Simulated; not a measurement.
# The GaP/InP superlattice along [001]: levels across the interface, part 3 of 4

Wanted: how the levels line up in the GaP/InP superlattice along [001]. Spin–orbit coupling is left out of the bands throughout.

DFT, LDA, plane-wave PAW, scalar-relativistic; PAW set soft_1.

So far: Starting point; Relaxing the atoms; Layer-resolved bands, DOS and potential.

### Step 3. Layer-resolved bands, DOS and potential (continued)

The planar mean, electrostatic potential oscillates, so the rows of the table below give means over windows of 0.5 Å about each position, cut where the curve ends. Its maxima inside the range that stand out by 2 % of the span (Å: eV): 2.38: 2.33, 4.76: 2.28, 7.29: 2.35, 9.22: -2.69, 10.71: -2.70, 12.05: -2.69, 13.69: -2.70, 15.03: -2.71, 16.51: -2.70, 17.85: -2.71, 19.49: -2.76. Its minima: 1.19: -4.36, 3.57: -4.36, 6.10: -4.36, 8.48: -4.19, 9.97: -4.39, 11.46: -3.96, 12.79: -4.37, 14.28: -3.97, 15.77: -4.39, 17.26: -3.96, 18.60: -4.39, 20.08: -4.19.

From the valence-band maximum. The planar mean, electrostatic potential by z; means over each step:

z (Å), planar mean, electrostatic potential (eV) and a bar from the least value:
```
      0.0       1.30 ############################
      0.5      -1.94 ############
      1.0      -4.24 
      1.5      -3.59 ###
      2.0       0.28 #######################
      2.5       1.61 ##############################
      3.0      -2.23 ##########
      3.5      -4.24 
      4.0      -3.40 ####
      4.5       0.54 #########################
      5.0       1.46 #############################
      5.5      -2.51 #########
      6.0      -4.26 
      6.5      -3.21 #####
      7.0       0.81 ##########################
      7.5       1.32 #############################
      8.0      -2.76 ########
      8.5      -4.07 #
      9.0      -3.12 ######
      9.5      -3.43 ####
     10.0      -4.25 
     10.5      -3.25 #####
     11.0      -3.21 #####
     11.5      -3.80 ##
     12.0      -2.93 #######
     12.5      -3.71 ###
     13.0      -4.16 #
     13.5      -3.01 ######
     14.0      -3.43 ####
     14.5      -3.66 ###
     15.0      -2.91 #######
     15.5      -3.96 ##
     16.0      -3.98 #
     16.5      -2.93 #######
     17.0      -3.66 ###
     17.5      -3.46 ####
     18.0      -3.04 ######
     18.5      -4.16 #
     19.0      -3.73 ###
     19.5      -2.99 #######
     20.0      -3.98 #
     20.5      -3.36 #####
     21.0       0.56 #########################
```

Shapes are the site's partial DOS without matrix elements, which overweights lines from ligand s bands. Table of intensity by emission energy less the core level's binding energy, zero at the valence-band maximum; read off at these points; 7 of 10 lines; values in % of the unpolarised maximum:

| emission energy less the core level's binding energy (eV) | Ga K-beta valence | Ga K-beta valence, E along x | Ga K-beta valence, E along y | Ga K-beta valence, E along z | Ga L3-N1 | P K-beta | P K-beta, E along x |
| --- | --- | --- | --- | --- | --- | --- | --- |
| -16.0 | 3.96 | 4.25 | 4.25 | 3.39 | 1.69 | 0.743 | 0.763 |
| -15.0 | 5.68 | 6.10 | 6.11 | 4.83 | 2.67 | 1.89 | 1.94 |
| -14.0 | 7.85 | 8.46 | 8.47 | 6.60 | 4.11 | 2.22 | 2.26 |
| -13.0 | 12.5 | 13.6 | 13.6 | 10.4 | 8.71 | 1.18 | 1.21 |
| -12.0 | 23.5 | 25.6 | 25.6 | 19.4 | 23.7 | 1.54 | 1.60 |
| -11.0 | 39.9 | 43.5 | 43.6 | 32.6 | 37.2 | 2.77 | 2.87 |
| -10.2 | 47.0 | 51.5 | 51.5 | 38.2 | 35.1 | 3.40 | 3.51 |
| -10.0 | 46.4 | 50.7 | 50.7 | 37.7 | 31.7 | 3.35 | 3.46 |
| -9.0 | 31.5 | 33.9 | 33.8 | 26.9 | 15.8 | 2.71 | 2.83 |
| -8.0 | 21.6 | 22.9 | 22.9 | 19.0 | 19.4 | 4.32 | 4.70 |
| -7.0 | 24.7 | 25.9 | 25.9 | 22.3 | 64.9 | 14.9 | 16.9 |
| -6.0 | 33.1 | 34.8 | 34.8 | 29.7 | 91.6 | 36.4 | 37.6 |
| -5.0 | 42.2 | 44.5 | 44.5 | 37.5 | 44.1 | 28.7 | 29.4 |
| -4.0 | 70.7 | 73.9 | 73.9 | 64.3 | 26.2 | 40.5 | 41.6 |
| -3.0 | 97.8 | 102 | 102 | 89.4 | 21.4 | 78.9 | 80.6 |
| -2.7 | 99.9 | 104 | 104 | 92.5 | 19.6 | 88.1 | 89.3 |
| -2.6 | 99.9 | 103 | 103 | 93.0 | 19.0 | 91.0 | 91.9 |
| -2.4 | 99.0 | 102 | 102 | 93.4 | 17.5 | 96.0 | 96.2 |
| -2.0 | 92.8 | 94.0 | 94.0 | 90.4 | 14.4 | 99.9 | 98.5 |
| -1.0 | 59.8 | 58.4 | 58.3 | 62.6 | 7.35 | 71.1 | 65.3 |
| 0.0 | 28.2 | 27.4 | 27.4 | 29.8 | 2.98 | 17.7 | 15.4 |
| 1.0 | 13.9 | 13.7 | 13.7 | 14.3 | 1.70 | 4.67 | 4.36 |

Shapes are the site's partial DOS without matrix elements, which overweights lines from ligand s bands. Emission peaks, by row:

| line | energy (eV) | height (%) |
| --- | --- | --- |
| Ga K-beta valence | -10.2 | 47.06 |
| Ga K-beta valence | -2.65 | 100 |
| Ga K-beta valence, E along x | -10.2 | 51.51 |
| Ga K-beta valence, E along x | -2.7 | 103.7 |
| Ga K-beta valence, E along y | -10.2 | 51.51 |
| Ga K-beta valence, E along y | -2.7 | 103.7 |
| Ga K-beta valence, E along z | -10.2 | 38.18 |
| Ga K-beta valence, E along z | -2.45 | 93.47 |
| Ga L3-N1 | -10.65 | 38.51 |
| Ga L3-N1 | -6.3 | 100 |
| P K-beta | -5.8 | 37.39 |
| P K-beta | -2.05 | 100 |
| P K-beta, E along x | -5.85 | 38.42 |
| P K-beta, E along x | -2.1 | 98.89 |
| P K-beta, E along y | -5.85 | 38.41 |
| P K-beta, E along y | -2.1 | 98.86 |
| P K-beta, E along z | -5.8 | 35.36 |
| P K-beta, E along z | -1.85 | 103.2 |
| P L2,3 | -14.55 | 8.83 |
| P L2,3 | -9.9 | 100 |
| P L2,3 | -5.5 | 12.58 |

Recipe: projected DOS times atomic cross section and asymmetry factor (linear light, 10° from the polarisation), occupied states only, Fermi edge at 300 K, a Lorentzian width of 0.1 eV growing by 0.05 eV per eV of binding energy, and a resolution of 0.15 eV. Curves are cut 10 eV under the photon energy, above any shell that the free atom's threshold puts out of reach, or at the lower edge of the window: 11.2 eV at 21.2 eV, 16.8 eV at 60 eV, 16.8 eV at 1486.7 eV and 16.8 eV at 5950 eV. Matrix elements of the solid and inelastic losses aren't modelled, nor non-dipole terms, which matter above 3 keV.

Share of each shell in the spectrum's area (%), by photon energy:

| shell | 21.2 eV | 60 eV | 1486.7 eV | 5950 eV |
| --- | --- | --- | --- | --- |
| Ga 4s | 0.2 | 0.3 | 1.7 | 7.9 |
| Ga 4p | 15.0 | 0.0 | 0.9 | 1.4 |
| Ga 3d | 0.0 | 12.0 | 25.9 | 8.5 |
| P 3s | 4.6 | 2.3 | 5.4 | 14.6 |
| P 3p | 65.4 | 4.3 | 2.1 | 1.2 |
| In 5s | 0.0 | 0.2 | 1.4 | 8.2 |
| In 5p | 14.8 | 0.1 | 1.0 | 3.3 |
| In 4d | 0.0 | 80.8 | 61.7 | 55.0 |

Regions along c: GaP middle from 2.4 to 6.2 Å, InP middle from 12.9 to 16.9 Å.

The largest force component on a free atom is 0.011 eV/Å, so the atoms are at rest for these settings too.

### Step 4. An end member: GaP

System of this step: GaP. Symmetry: I-4m2, No. 119, tetragonal system. The conventional cell has a = 4.144 Å, b = 4.144 Å, c = 4.999 Å, α = 90.00°, β = 90.00°, γ = 90.00°. Ga has 4 P at 2.42 Å nearest. Nearest to P lie 4 Ga at 2.42 Å. Farther neighbours are not listed.

The pure end member fixes one end of the scale.

File input.yaml:

```yaml
crystal:
  lattice:
    - [4.1443528445, 0.0, 0.0]
    - [0.0, 4.1443528445, 0.0]
    - [0.0, 0.0, 4.99895]
  atoms:
    - { symbol: Ga, position: [0.0, 0.0, 0.0] }
    - { symbol: P, position: [0.5, 0.0, 0.25] }
    - { symbol: Ga, position: [0.5, 0.5, 0.5] }
    - { symbol: P, position: [0.0, 0.5, 0.75] }
kpoints:
  mp_grid: { grid: [8, 8, 6] }
scf:
  occupations: { method: fermi_dirac, width: 0.02 }
  n_extra_bands: 8
hamiltonian:
  xc: lda
  pseudopotentials: { kind: paw, paw: { folder: soft_1 }, xc_functional: pbe }
output:
  forces: true
  stress: true
  write_potential: true
  volumetric_format: []
  dos:
    projected: true
    de: 0.05
    e_range: [-30, 12]
    nscf_kmesh: { grid: [12, 12, 10] }
```

On the command line:

```sh
$ dft run input.yaml --threads 4 --pin off --max-ram 11264MiB --backend cpu --events-out ev --progress --plain --runs-dir out
```

Numbers of over 12 decimals in the logs are rounded to 6 here.

The log of the run:

```text
[...]
Crystal: 4 atoms, lattice volume = 85.860 Å³
Basis set: ecut = 420 eV, 1665 PW (Γ)
Bands: 26, of which v1, the nominal top of the filled ones, is band 18 counted from 1 (17 counted from 0)
Symmetry: 16 space group operations
[...]
k-points: 60 of 384 (time reversal used)
[...]
SCF iter   1: F=—  HF=-8867.418118 eV  |F-HF|=—  |Δ(HF+E_count)|=         —  Δρ=4.08e-2  dr2=1.17e0  ethr=3.10e-3  ⟨swp⟩=7.0  Hψ=8330  notcnv=0
[...]
SCF iter   8: F=-8867.088322 eV  HF=-8867.088322 eV  |F-HF|=1.34e-9  |Δ(HF+E_count)|=   2.14e-7  Δρ=2.15e-6  dr2=4.87e-9  ethr=2.78e-10  ⟨swp⟩=15.8  Hψ=11339  notcnv=0
SCF 1 converged in 8 iterations: F = -8867.088322 eV  dr2 = 4.87e-9
[...]
SCF converged after 8 iterations
Free energy (F): -8867.088322 eV
[...]
Internal energy: -8867.088307 eV  (E = F + TS)
E sigma→0 (E₀):  -8867.088315 eV
Entropy (-TS):   -0.000015 eV (-0.004 meV/atom)
Fermi energy:    6.645131 eV
[...]
--- Stress (GPa, compression-positive) ---
      -10.102391       0.000000      -0.000000
        0.000000     -10.102391       0.000000
       -0.000000      -0.000000      -1.017578
  P = ⅓ Tr σ = -7.0741 GPa (-70.741 kbar)
--- Band table (eV; the first three rows and the last of 60) ---
  k-point 0: bands = [... 14 lower, 3.0027, 5.8881, 5.8881, 6.5574, 6.9243, 7.0943, 7.2011, 9.8325, ... 4 higher]
  k-point 1: bands = [... 14 lower, 3.1351, 5.3851, 5.5668, 5.5668, 6.7469, 7.8228, 8.1436, 9.4490, ... 4 higher]
  k-point 2: bands = [... 14 lower, 3.5214, 4.0475, 4.8643, 4.8643, 6.8844, 8.1170, 8.8969, 9.6912, ... 4 higher]
  k-point 59: bands = [... 14 lower, 2.7950, 2.7950, 2.9168, 2.9168, 11.4606, 11.4606, 11.6659, 11.6659, ... 4 higher]
```

Run time: 10 s. Hardware: 4 threads of Arm Neoverse V2, shared host; peak memory 0.45 GiB; 41 s of CPU time.

This step gave:

```
free energy                                    : -8867.0883 eV
Fermi energy                                   : 6.645 eV
symmetry operations                            : 16
pressure                                       : -7.074 GPa
gap on the k-mesh                              : 0.1895 eV
share of occupied states in no projected shell : 0.0022 of the occupied states in the window
```

The DOS has structure finer than the step of the table below, so its rows give means over 1 eV, whole bins alone (the curve runs from -16.6 to 5.41 eV). Peaks (eV: height): total -15.0: 150; P 3p -6.6: 1.39, -2.8: 2.00, -2.4: 2.11, 3.8: 1.05; Ga 4p -2.8: 0.925, 2.3: 0.867, 3.8: 2.49, 5.1: 1.75; P 3s -15.1: 0.711, -10.0: 1.85, 2.3: 0.375; Ga 4s -10.6: 0.391, -6.4: 1.32, 2.3: 0.724.

Table of DOS by E, zero at the valence-band maximum; means over each step; values in states/eV/cell:

| E (eV) | total | P 3p | Ga 4p | P 3s | Ga 4s | Ga 3d |
| --- | --- | --- | --- | --- | --- | --- |
| -16 | 0 | 0 | 0 | 0 | 0 | 0 |
| -15 | 20.0 | 0.0458 | 0.0176 | 0.0727 | 0.00397 | 19.9 |
| -14 | 0 | 0 | 0 | 0 | 0 | 0 |
| -13 | 7.5e-4 | 2.9e-6 | 1.5e-5 | 4.0e-4 | 3.3e-4 | 0 |
| -12 | 0.544 | 0.0184 | 0.0954 | 0.258 | 0.164 | 0.00550 |
| -11 | 1.50 | 0.0605 | 0.356 | 0.768 | 0.284 | 0.0285 |
| -10 | 1.93 | 0.0421 | 0.507 | 1.16 | 0.162 | 0.0464 |
| -9 | 0.0284 | 1.6e-4 | 0.00656 | 0.0204 | 4.1e-4 | 7.8e-4 |
| -8 | 0 | 0 | 0 | 0 | 0 | 0 |
| -7 | 1.24 | 0.542 | 0.0933 | 0.0512 | 0.545 | 0.00240 |
| -6 | 1.65 | 0.703 | 0.163 | 0.150 | 0.614 | 0.00557 |
| -5 | 0.590 | 0.262 | 0.0606 | 0.0935 | 0.168 | 0.00324 |
| -4 | 1.64 | 0.949 | 0.508 | 0.0685 | 0.106 | 0.00556 |
| -3 | 2.69 | 1.69 | 0.805 | 0.0654 | 0.108 | 0.00928 |
| -2 | 2.82 | 1.95 | 0.740 | 0.0382 | 0.0569 | 0.0117 |
| -1 | 1.32 | 1.01 | 0.261 | 0.0151 | 0.0185 | 0.00698 |
| 0 | 0.0813 | 0.0561 | 0.0130 | 0.00208 | 0.00731 | 4.3e-4 |
| 1 | 0.792 | 0.201 | 0.237 | 0.0987 | 0.202 | 0.00116 |
| 2 | 2.53 | 0.699 | 0.704 | 0.308 | 0.589 | 0.00343 |
| 3 | 1.87 | 0.479 | 0.655 | 0.212 | 0.292 | 0.00174 |
| 4 | 2.95 | 0.691 | 1.46 | 0.132 | 0.179 | 0.00269 |

Simulated valence spectra by photon energy, shown to 13 eV, since a deeper line would dwarf them at some energies; the 100 % can be that line's tail at the edge; this run's widths, added to any smearing of the DOS itself: Gaussian 0.6 eV, Lorentzian 0.05 eV. The intensity by binding energy, zero at the valence-band maximum; values in % of the maximum within 13 eV:

| binding energy (eV) | 21.2 eV | 40.8 eV | 1486.7 eV | 5414.7 eV |
| --- | --- | --- | --- | --- |
| -1.0 | 0.267 | 0.338 | 0.194 | 0.0994 |
| -0.5 | 0.451 | 0.527 | 0.273 | 0.141 |
| 0.0 | 2.34 | 2.51 | 0.996 | 0.477 |
| 0.5 | 15.4 | 15.9 | 5.97 | 2.82 |
| 1.0 | 46.6 | 46.1 | 18.0 | 8.91 |
| 1.5 | 77.6 | 74.6 | 30.6 | 16.0 |
| 2.0 | 96.4 | 90.5 | 38.8 | 21.4 |
| 2.5 | 99.5 | 92.6 | 42.3 | 25.4 |
| 3.0 | 88.8 | 82.4 | 40.0 | 26.0 |
| 3.5 | 79.3 | 73.6 | 37.5 | 25.9 |
| 4.0 | 54.7 | 51.9 | 28.1 | 20.8 |
| 4.5 | 17.3 | 21.8 | 15.0 | 14.9 |
| 5.0 | 13.3 | 21.1 | 16.7 | 18.8 |
| 5.5 | 18.4 | 29.2 | 24.2 | 28.3 |
| 6.0 | 31.2 | 48.2 | 41.9 | 51.7 |
| 6.5 | 48.1 | 72.1 | 64.7 | 83.4 |
| 7.0 | 21.5 | 33.4 | 30.7 | 40.8 |
| 7.5 | 2.40 | 4.15 | 3.84 | 4.80 |
| 8.0 | 0.414 | 1.07 | 0.983 | 0.806 |
| 8.5 | 0.324 | 1.10 | 1.03 | 0.749 |
| 9.0 | 0.772 | 2.84 | 2.72 | 2.29 |
| 9.5 | 7.87 | 26.2 | 25.3 | 23.9 |
| 10.0 | 28.0 | 87.4 | 86.2 | 84.0 |
| 10.5 | 29.7 | 92.8 | 94.1 | 95.7 |
| 11.0 | 15.8 | 58.1 | 60.6 | 63.7 |
| 11.5 | - | 36.7 | 39.4 | 42.6 |
| 12.0 | - | 22.8 | 25.2 | 27.5 |
| 12.5 | - | 8.95 | 9.72 | 8.93 |

Maxima picked by a test of local sharpness, so broad peaks and shoulders can be missing; peaks within 0.45 eV of a curve's cut are left out. Valence peaks, by row:

| photon energy (eV) | binding energy (eV) | height (% of the maximum within 13 eV) | main shell | its share (%) |
| --- | --- | --- | --- | --- |
| 21.2 | 10.26 | 32.12 | Ga 4p | 62.27 |
| 21.2 | 6.464 | 48.28 | P 3p | 80.32 |
| 21.2 | 2.364 | 100 | P 3p | 72.65 |
| 40.8 | 15.01 | 3087 | Ga 3d | 99.71 |
| 40.8 | 10.26 | 100 | P 3s | 80.28 |
| 40.8 | 6.464 | 72.48 | P 3p | 58.76 |
| 40.8 | 2.364 | 93.13 | P 3p | 85.67 |
| 1487 | 15.01 | 3001 | Ga 3d | 99.78 |
| 1487 | 10.26 | 100 | P 3s | 72.95 |
| 1487 | 6.464 | 64.96 | Ga 4s | 62.83 |
| 1487 | 2.564 | 42.37 | P 3p | 51.15 |
| 5415 | 15.01 | 554 | Ga 3d | 98.86 |
| 5415 | 10.31 | 100 | P 3s | 72.81 |
| 5415 | 6.514 | 83.74 | Ga 4s | 83.19 |
| 5415 | 2.814 | 26.3 | Ga 4p | 35.63 |

From the valence-band maximum. Planar mean, electrostatic potential against z:

| z (Å) | planar mean, electrostatic potential (eV) |
| --- | --- |
| 0.00 | 2.26 |
| 0.14 | 1.95 |
| 0.28 | 1.12 |
| 0.42 | -0.107 |
| 0.56 | -1.56 |
| 0.69 | -2.90 |
| 0.83 | -3.78 |
| 0.97 | -4.17 |
| 1.11 | -4.35 |
| 1.25 | -4.44 |
| 1.39 | -4.35 |
| 1.53 | -4.17 |
| 1.67 | -3.78 |
| 1.81 | -2.90 |
| 1.94 | -1.56 |
| 2.08 | -0.107 |
| 2.22 | 1.12 |
| 2.36 | 1.95 |
| 2.50 | 2.26 |
| 2.64 | 1.95 |
| 2.78 | 1.12 |
| 2.92 | -0.107 |
| 3.05 | -1.56 |
| 3.19 | -2.90 |
| 3.33 | -3.78 |
| 3.47 | -4.17 |
| 3.61 | -4.35 |
| 3.75 | -4.44 |
| 3.89 | -4.35 |
| 4.03 | -4.17 |
| 4.17 | -3.78 |
| 4.30 | -2.90 |
| 4.44 | -1.56 |
| 4.58 | -0.107 |
| 4.72 | 1.12 |
| 4.86 | 1.95 |

Recipe: projected DOS times atomic cross section and asymmetry factor (linear light, 54.7° from the polarisation), occupied states only, Fermi edge at 77 K, a Lorentzian width of 0.05 eV growing by 0 eV per eV of binding energy, and a resolution of 0.6 eV. Curves are cut 10 eV under the photon energy, above any shell that the free atom's threshold puts out of reach, or at the lower edge of the window: 11.2 eV at 21.2 eV, 16.6 eV at 40.8 eV, 16.6 eV at 1486.7 eV and 16.6 eV at 5414.7 eV. Matrix elements of the solid and inelastic losses aren't modelled, nor non-dipole terms, which matter above 3 keV.

How the area divides among the shells (%):

| shell | 21.2 eV | 40.8 eV | 1486.7 eV | 5414.7 eV |
| --- | --- | --- | --- | --- |
| Ga 4s | 0.4 | 1.5 | 3.7 | 20.7 |
| Ga 4p | 28.3 | 1.3 | 2.2 | 5.4 |
| Ga 3d | 0.0 | 80.2 | 84.8 | 50.9 |
| P 3s | 4.0 | 6.0 | 5.9 | 19.6 |
| P 3p | 67.3 | 11.0 | 3.3 | 3.4 |

Cross sections used, in Mb an electron:

| shell | 21.2 eV | 40.8 eV | 1486.7 eV | 5414.7 eV |
| --- | --- | --- | --- | --- |
| Ga 4s | 0.0091 | 0.067 | 5.8e-4 | 4.1e-5 |
| Ga 4p | 0.35 | 0.035 | 2.1e-4 | 6.6e-6 |
| Ga 3d | - | 0.40 | 0.0015 | 1.1e-5 |
| P 3s | 0.075 | 0.21 | 7.5e-4 | 3.1e-5 |
| P 3p | 0.40 | 0.15 | 1.6e-4 | 2.0e-6 |

[end of part 3 of 4]

[Logs are printed without paths, hosts, clocks, repeated set-up lines and the standing remarks that a program may print on its own settings, such as how far it seeks lower states.]

[Hosts, paths, dates, database ids (printed as entryN), source tags and the programs' standing remarks are cut or masked in the printed files.]

[Maps of the electrostatic potential energy from the program leave out the sawtooth potential of an applied field or a dipole correction, so their vacuum need not be flat; work functions include it.]
